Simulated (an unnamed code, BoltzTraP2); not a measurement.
# How the level of theory moves the band edges of SnSe2

Aim: how much do the gap and the masses of SnSe2 depend on the level of theory, and what does each level cost?

Calculated with the unnamed code; DFT PBEsol, scalar-relativistic, plane waves, PAW, in the first sound run; inputs show where later runs differ.

This is a report of a sequence of runs, with most program output left out.

## Step 1: Starting point

It takes space group P-3m1 (No. 164, trigonal). Conventional cell: a = 3.811 Å, b = 3.811 Å, c = 6.136 Å, α = 90.00°, β = 90.00°, γ = 120.00°. Sn has 6 Se at 2.68 Å nearest. Nearest to Se lie 3 Sn at 2.68 Å. Farther neighbours and most contacts between anions are not listed.

## Step 2: The cell as tabulated

The cell keeps its given size, so that the results do not carry the functional's error in volume. The ions relax in it.

Contents of input.yaml:

```yaml
crystal:
  lattice:
    - [3.811, 0.0, 0.0]
    - [-1.9055, 3.300423, 0.0]
    - [0.0, 0.0, 6.136]
  atoms:
    - { symbol: Sn, position: [0.0, 0.0, 0.0] }
    - { symbol: Se, position: [0.333333, 0.666667, 0.249] }
    - { symbol: Se, position: [0.666667, 0.333333, 0.751] }
kpoints:
  mp_grid: { grid: [9, 9, 6] }
hamiltonian:
  xc: pbesol
scf:
  occupations: { method: gaussian, width: 0.02 }
output:
  forces: true
  stress: true
  eigenvalues: true
  populations: true
  write_density: true
  write_potential: true
  elf: true
  volumetric_format: npy
relax:
  adjacent_minimum: "off"
  f_tol: 0.001
  max_steps: 60
```

Command:

```bash
$ dft run input.yaml --threads 4 --pin off --max-ram 9216MiB --backend cpu --events-out ev --progress --plain --runs-dir out
```

Run time: 12 s. Hardware: 4 threads of Arm Neoverse V1, shared host; peak memory 0.47 GiB; 47 s of CPU time.

Step by step:

| step | energy less that of the first step (eV) | largest force component (eV/Å) |
| --- | --- | --- |
| 1 | 0.0000 | 0.6012 |
| 2 | 0.1183 | 1.0349 |
| 3 | -0.0332 | 0.1523 |
| 4 | -0.0357 | 0.0103 |
| 5 | -0.0357 | 0.0004 |
| 6 | -0.0357 | 0.0004 |

Relaxation step 2 was tried and not accepted.

Forces are held to the 12 operations that the run works with; a distortion that breaks them can't arise in this run.

The atoms that moved most (Å):

| atom | dx | dy | dz | length |
| --- | --- | --- | --- | --- |
| Se3 | 0.000 | 0.000 | -0.060 | 0.060 |
| Se2 | 0.000 | 0.000 | 0.060 | 0.060 |

The relaxed structure:

```
Sn Se
1.0
     3.81100    0.00000    0.00000
    -1.90550    3.30042    0.00000
     0.00000    0.00000    6.13600
Sn Se
1 2
Direct
  0.00000 0.00000 0.00000
  0.33333 0.66667 0.25884
  0.66667 0.33333 0.74116
```

Numbers from this step:

* free energy: -16799.2198 eV
* pressure: 0.2288 GPa
* energy per atom: -5599.7399 eV
* volume per atom: 25.73 Å³
* VBM k: 0.1111, 0.1111, 0
* CBM k: 0, 0.4444, 0.3333
* gap on the ground-state mesh: 0.4792 eV
* direct gap on the ground-state mesh: 1.007 eV

The relaxation ends 12 meV an atom lower, with a largest force component of 3.9e-4 eV/Å.

## Step 3: Effective masses

The curvature is taken from levels at small steps around each extremum, in 13 directions and at two step lengths.

Contents of input.yaml:

```yaml
crystal:
  lattice:
    - [3.8110001075, 0.0, 0.0]
    - [-1.9055000537, 3.3004229069, 0.0]
    - [0.0, 0.0, 6.136]
  atoms:
    - { symbol: Sn, position: [0.0, 0.0, 0.0] }
    - { symbol: Se, position: [0.3333333333, 0.6666666667, 0.2588430553] }
    - { symbol: Se, position: [0.6666666667, 0.3333333333, 0.7411569447] }
kpoints:
  mp_grid: { grid: [9, 9, 6] }
hamiltonian:
  xc: pbesol
scf:
  occupations: { method: gaussian, width: 0.01 }
  n_extra_bands: 9
output:
  eigenvalues: true
  eigenstates:
    kpoints:
      - [0.0, 0.450104041, 0.343568512]
      - [0.004852316, 0.447677883, 0.343568512]
      - [0.0, 0.45430627, 0.343568512]
      - [0.0, 0.450104041, 0.35138111]
      - [0.003431106, 0.451359913, 0.343568512]
      - [0.003431106, 0.445417064, 0.343568512]
      - [0.003431106, 0.448388488, 0.349092853]
      - [0.003431106, 0.448388488, 0.338044171]
      [... 204 more points cut here ...]
checkpoint:
  read: start.run
  write: ck
  compress: false
  write_wavefunctions: false
  write_every: 100000
```

It took 6.2 s on 4 threads; peak memory 0.5 GiB.

Numbers from this step:

| Quantity | Value |
| --- | --- |
| gap | 0.4487 eV |
| least direct gap at the extrema | 1.007 eV |

Principal masses from central differences at 0.008 and 0.03 1/Å; none where several bands meet, where no mass tensor could be fitted or where the gap at the point is too small for a parabola. Band extrema:

| band | point | k1 | k2 | k3 | valleys in the zone | degeneracy | E - E_VBM (eV) | direct gap there (eV) | m1 (m_e) | m2 (m_e) | m3 (m_e) | DOS mass of one valley (m_e) | conductivity mass (m_e) | non-parabolicity (1/eV) |
| --- | --- | --- | --- | --- | --- | --- | --- | --- | --- | --- | --- | --- | --- | --- |
| conduction | (0,0.45,0.34) | 0 | 0.4501 | 0.3436 | 6 | 1 | 0.4487 | 1.128 | 0.179 | 0.269 | 0.612 | 0.309 | 0.274 | - |
| conduction | Γ | 0 | 0 | 0 | 1 | 1 | 0.857 | 1.007 | 0.0922 | 0.0922 | 0.0993 | 0.0945 | 0.0944 | 0.73 |
| conduction | K | 0.3333 | 0.3333 | 0 | 2 | 1 | 0.9692 | 2.748 | 0.357 | 0.64 | 0.64 | 0.527 | 0.506 | - |
| valence | Γ-K 0.24 | 0.08 | 0.08 | 0 | 6 | 1 | 0 | 2.043 | 0.341 | 1.52 | 1.89 | 0.994 | 0.729 | - |

The refined gap is 0.449 eV, 31 meV under the value on the ground-state mesh, which misses an extremum.

## Step 4: Self-consistent run, PBE with spin–orbit coupling

This step: DFT PBE, spin-orbit coupling, plane waves, PAW (unnamed code).

input.yaml, the sections that differ from step 3:

```yaml
hamiltonian:
  xc: pbe
  pseudopotentials: { kind: paw_fr }
scf:
  occupations: { method: gaussian, width: 0.01 }
output:
  forces: true
  stress: true
  eigenvalues: true
  populations: true
magnetization:
  noncollinear: true
  spin_orbit: true
# crystal, kpoints: as in step 3
# checkpoint: removed
```

Run time: 17 s. Hardware: 4 threads; peak memory 0.87 GiB; 66 s of CPU time.

Numbers from this step:

| Item | Value |
| --- | --- |
| free energy | -16965.8044 eV |
| pressure | 3.269 GPa |
| energy per atom | -5655.2681 eV |
| VBM k | 0, 0.1111, 0 |
| gap on the ground-state mesh | 0.5113 eV |
| direct gap on the ground-state mesh | 1.036 eV |

At this level the gap is 0.51 eV on the k-mesh of the self-consistent run, which can miss the band edges.

## Step 5: Effective masses, PBE with spin–orbit coupling

input.yaml, the sections that differ from step 4:

```yaml
scf:
  occupations: { method: gaussian, width: 0.01 }
  n_extra_bands: 18
output:
  eigenvalues: true
  eigenstates:
    kpoints:
      - [0.0, 0.44951027, 0.344392929]
      - [0.004852316, 0.447084112, 0.344392929]
      - [0.0, 0.453712499, 0.344392929]
      - [0.0, 0.44951027, 0.352205527]
      - [0.003431106, 0.450766142, 0.344392929]
      - [0.003431106, 0.444823293, 0.344392929]
      - [0.003431106, 0.447794717, 0.34991727]
      - [0.003431106, 0.447794717, 0.338868588]
      [... 257 more points cut here ...]
checkpoint:
  read: start.run
  write: ck
  compress: false
  write_wavefunctions: false
  write_every: 100000
# crystal, kpoints, hamiltonian, magnetization: as in step 4
```

It took 96 s on 4 threads; peak memory 1.4 GiB.

This step gave:

```yaml
gap: 0.476 eV
valence_splittings: 0.2217 eV below the top, at the valence-band maximum
least_direct_gap_at_the_extrema: 1.036 eV
```

Principal masses from central differences at 0.008 and 0.03 1/Å; none where several bands meet, where no mass tensor could be fitted or where the gap at the point is too small for a parabola. Band extrema:

| band | point | k1 | k2 | k3 | valleys in the zone | degeneracy | E - E_VBM (eV) | direct gap there (eV) | m1 (m_e) | m2 (m_e) | m3 (m_e) | DOS mass of one valley (m_e) | conductivity mass (m_e) | non-parabolicity (1/eV) |
| --- | --- | --- | --- | --- | --- | --- | --- | --- | --- | --- | --- | --- | --- | --- |
| conduction | (0,0.45,0.34) | 0 | 0.4495 | 0.3444 | 6 | 2 | 0.476 | 1.174 | 0.188 | 0.288 | 0.627 | 0.324 | 0.289 | - |
| conduction | Γ | 0 | 0 | 0 | 1 | 2 | 0.9072 | 1.036 | 0.0983 | 0.0983 | 0.107 | 0.101 | 0.101 | 0.71 |
| conduction | K | 0.3333 | 0.3333 | 0 | 2 | 2 | 0.9814 | 2.764 | 0.366 | 0.672 | 0.672 | 0.549 | 0.526 | - |
| valence | (0,0.15,-0.06) | 0 | 0.1482 | -0.0613 | 6 | 2 | 0 | 2.147 | 0.413 | 0.458 | 1.94 | 0.716 | 0.586 | - |
| valence | A | 0 | 0 | -0.5 | 1 | 2 | -0.091 | 2.559 | 0.266 | 0.266 | 2.58 | 0.567 | 0.379 | - |

The gap goes from 0.45 eV at the first level to 0.48 eV.

## Step 6: Self-consistent run, BLYP

This step: DFT BLYP, scalar-relativistic, plane waves, PAW (unnamed code).

input.yaml, the sections that differ from step 5:

```yaml
hamiltonian:
  xc: blyp
scf:
  occupations: { method: gaussian, width: 0.01 }
output:
  forces: true
  stress: true
  eigenvalues: true
  populations: true
# crystal, kpoints: as in step 5
# magnetization: removed
# checkpoint: removed
```

The job ended after 2.5 s (4 threads; peak memory 0.44 GiB; 9.1 s of CPU time).

Numbers from this step:

```
free energy                         : -17001.5480 eV
pressure                            : 7.349 GPa
energy per atom                     : -5667.1827 eV
VBM k                               : 0.1111, 0.1111, 0
gap on the ground-state mesh        : 0.5307 eV
direct gap on the ground-state mesh : 1.027 eV
```

For the gap on the ground-state mesh, step 4 gave 0.511 eV; this run, with BLYP and no spin-orbit, gives 0.531 eV.

## Step 7: Effective masses, BLYP

input.yaml, the sections that differ from step 6:

```yaml
scf:
  occupations: { method: gaussian, width: 0.01 }
  n_extra_bands: 9
output:
  eigenvalues: true
  eigenstates:
    kpoints:
      - [0.0, 0.447888107, 0.345847184]
      - [0.004852316, 0.445461949, 0.345847184]
      - [0.0, 0.452090336, 0.345847184]
      - [0.0, 0.447888107, 0.353659782]
      - [0.003431106, 0.449143978, 0.345847184]
      - [0.003431106, 0.443201129, 0.345847184]
      - [0.003431106, 0.446172554, 0.351371525]
      - [0.003431106, 0.446172554, 0.340322843]
      [... 204 more points cut here ...]
checkpoint:
  read: start.run
  write: ck
  compress: false
  write_wavefunctions: false
  write_every: 100000
# crystal, kpoints, hamiltonian: as in step 6
```

The job ended after 6.3 s (4 threads; peak memory 0.51 GiB).

Numbers from this step:

```
gap                             : 0.5031 eV
least direct gap at the extrema : 1.027 eV
```

Principal masses from central differences at 0.008 and 0.03 1/Å; none where several bands meet, where no mass tensor could be fitted or where the gap at the point is too small for a parabola. Band extrema:

| band | point | k1 | k2 | k3 | valleys in the zone | degeneracy | E - E_VBM (eV) | direct gap there (eV) | m1 (m_e) | m2 (m_e) | m3 (m_e) | DOS mass of one valley (m_e) | conductivity mass (m_e) | non-parabolicity (1/eV) |
| --- | --- | --- | --- | --- | --- | --- | --- | --- | --- | --- | --- | --- | --- | --- |
| conduction | (0,0.45,0.35) | 0 | 0.4479 | 0.3458 | 6 | 1 | 0.5031 | 1.164 | 0.193 | 0.286 | 0.62 | 0.325 | 0.292 | - |
| conduction | Γ | 0 | 0 | 0 | 1 | 1 | 0.8726 | 1.027 | 0.098 | 0.098 | 0.103 | 0.0997 | 0.0997 | 0.71 |
| conduction | K | 0.3333 | 0.3333 | 0 | 2 | 1 | 1 | 2.711 | 0.376 | 0.697 | 0.697 | 0.567 | 0.542 | - |
| valence | Γ-K 0.24 | 0.0815 | 0.0814 | 0 | 6 | 1 | 0 | 2.015 | 0.354 | 1.53 | 2.01 | 1.03 | 0.755 | - |

The gap goes from 0.45 eV at the first level to 0.50 eV.

## Step 8: Self-consistent run, r2SCAN

The same cell under r2SCAN, with the cutoff that its files recommend.

This step: DFT r2SCAN, scalar-relativistic, plane waves, PAW (unnamed code).

input.yaml, the sections that differ from step 7:

```yaml
hamiltonian:
  xc: r2scan
scf:
  occupations: { method: gaussian, width: 0.01 }
output:
  forces: true
  stress: true
  eigenvalues: true
  populations: true
# crystal, kpoints: as in step 7
# checkpoint: removed
```

The job ended after 5.6 s (4 threads; peak memory 0.63 GiB).

Numbers from this step:

```yaml
free_energy: -16996.1429 eV
pressure: 1.270 GPa
energy_per_atom: -5665.3810 eV
gap_on_the_ground_state_mesh: 0.8382 eV
direct_gap_on_the_ground_state_mesh: 1.482 eV
```

Against step 6 (now r2SCAN and cutoff 500 eV), the gap on the ground-state mesh goes from 0.531 to 0.838 eV, the pressure goes from 7.35 GPa to 1.27 GPa and the direct gap on the ground-state mesh goes from 1.03 eV to 1.48 eV.

## Step 9: Curvature at the band edges, r2SCAN

input.yaml, the sections that differ from step 8:

```yaml
scf:
  occupations: { method: gaussian, width: 0.01 }
  n_extra_bands: 9
output:
  eigenvalues: true
  eigenstates:
    kpoints:
      - [0.0, 0.449946369, 0.344589536]
      - [0.004852316, 0.447520211, 0.344589536]
      - [0.0, 0.454148598, 0.344589536]
      - [0.0, 0.449946369, 0.352402134]
      - [0.003431106, 0.451202241, 0.344589536]
      - [0.003431106, 0.445259392, 0.344589536]
      - [0.003431106, 0.448230816, 0.350113877]
      - [0.003431106, 0.448230816, 0.339065196]
      [... 204 more points cut here ...]
checkpoint:
  read: start.run
  write: ck
  compress: false
  write_wavefunctions: false
  write_every: 100000
# crystal, kpoints, hamiltonian: as in step 8
```

It took 12 s on 4 threads; peak memory 0.67 GiB.

This step gave:

| Quantity | Value |
| --- | --- |
| gap | 0.8087 eV |
| least direct gap at the extrema | 1.496 eV |

Principal masses from central differences at 0.008 and 0.03 1/Å; none where several bands meet, where no mass tensor could be fitted or where the gap at the point is too small for a parabola. Band extrema:

| band | point | k1 | k2 | k3 | valleys in the zone | degeneracy | E - E_VBM (eV) | direct gap there (eV) | m1 (m_e) | m2 (m_e) | m3 (m_e) | DOS mass of one valley (m_e) | conductivity mass (m_e) | non-parabolicity (1/eV) |
| --- | --- | --- | --- | --- | --- | --- | --- | --- | --- | --- | --- | --- | --- | --- |
| conduction | (0,0.45,0.34) | 0 | 0.4499 | 0.3446 | 6 | 1 | 0.8087 | 1.496 | 0.191 | 0.321 | 0.609 | 0.334 | 0.3 | - |
| conduction | K | 0.3333 | 0.3333 | 0 | 2 | 1 | 1.306 | 3.069 | 0.359 | 0.683 | 0.683 | 0.551 | 0.525 | - |
| conduction | Γ | 0 | 0 | 0 | 1 | 1 | 1.388 | 1.521 | 0.116 | 0.116 | 0.135 | 0.122 | 0.122 | 0.58 |
| valence | Γ-K 0.24 | 0.0802 | 0.0802 | 0 | 6 | 1 | 0 | 2.445 | 0.343 | 1.55 | 1.87 | 0.998 | 0.732 | - |

The gap goes from 0.45 eV at the first level to 0.81 eV.

## Step 10: Ground state, PBE

The same cell under PBE, so that only the level of theory changes.

This step: DFT PBE, scalar-relativistic, plane waves, PAW (unnamed code).

input.yaml, the sections that differ from step 9:

```yaml
hamiltonian:
  xc: pbe
scf:
  occupations: { method: gaussian, width: 0.01 }
output:
  forces: true
  stress: true
  eigenvalues: true
  populations: true
# crystal, kpoints: as in step 9
# checkpoint: removed
```

Wall time 2.4 s (4 threads); peak memory 0.44 GiB; 8.8 s of CPU time.

This step gave:

```yaml
free_energy: -16963.3304 eV
pressure: 3.235 GPa
energy_per_atom: -5654.4435 eV
gap_on_the_ground_state_mesh: 0.5517 eV
direct_gap_on_the_ground_state_mesh: 1.099 eV
```

Against step 8 (now PBE and cutoff 420 eV), the gap on the ground-state mesh goes from 0.838 to 0.552 eV, the pressure goes from 1.27 GPa to 3.23 GPa and the direct gap on the ground-state mesh goes from 1.48 eV to 1.10 eV.

## Step 11: Curvature at the band edges, PBE

input.yaml, the sections that differ from step 10:

```yaml
scf:
  occupations: { method: gaussian, width: 0.01 }
  n_extra_bands: 9
output:
  eigenvalues: true
  eigenstates:
    kpoints:
      - [0.0, 0.44992411, 0.344144]
      - [0.004852316, 0.447497952, 0.344144]
      - [0.0, 0.454126339, 0.344144]
      - [0.0, 0.44992411, 0.351956598]
      - [0.003431106, 0.451179982, 0.344144]
      - [0.003431106, 0.445237133, 0.344144]
      - [0.003431106, 0.448208557, 0.349668341]
      - [0.003431106, 0.448208557, 0.338619659]
      [... 204 more points cut here ...]
checkpoint:
  read: start.run
  write: ck
  compress: false
  write_wavefunctions: false
  write_every: 100000
# crystal, kpoints, hamiltonian: as in step 10
```

Run time: 6.1 s. Hardware: 4 threads; peak memory 0.5 GiB; 23 s of CPU time.

This step gave:

| Quantity | Value |
| --- | --- |
| gap | 0.5219 eV |
| gap on the ground-state mesh | 0.5518 eV |
| direct gap on the ground-state mesh | 1.100 eV |
| least direct gap at the extrema | 1.099 eV |

[end of part 1 of 2]

[Launcher and loader lines and one remark on files are left out of these logs.]

[Logs are printed without paths, hosts, clocks, repeated set-up lines and the standing remarks that a program may print on its own settings, such as how far it seeks lower states.]

[Hosts, paths, dates, database ids (printed as entryN), source tags and the programs' standing remarks are cut or masked in the printed files.]
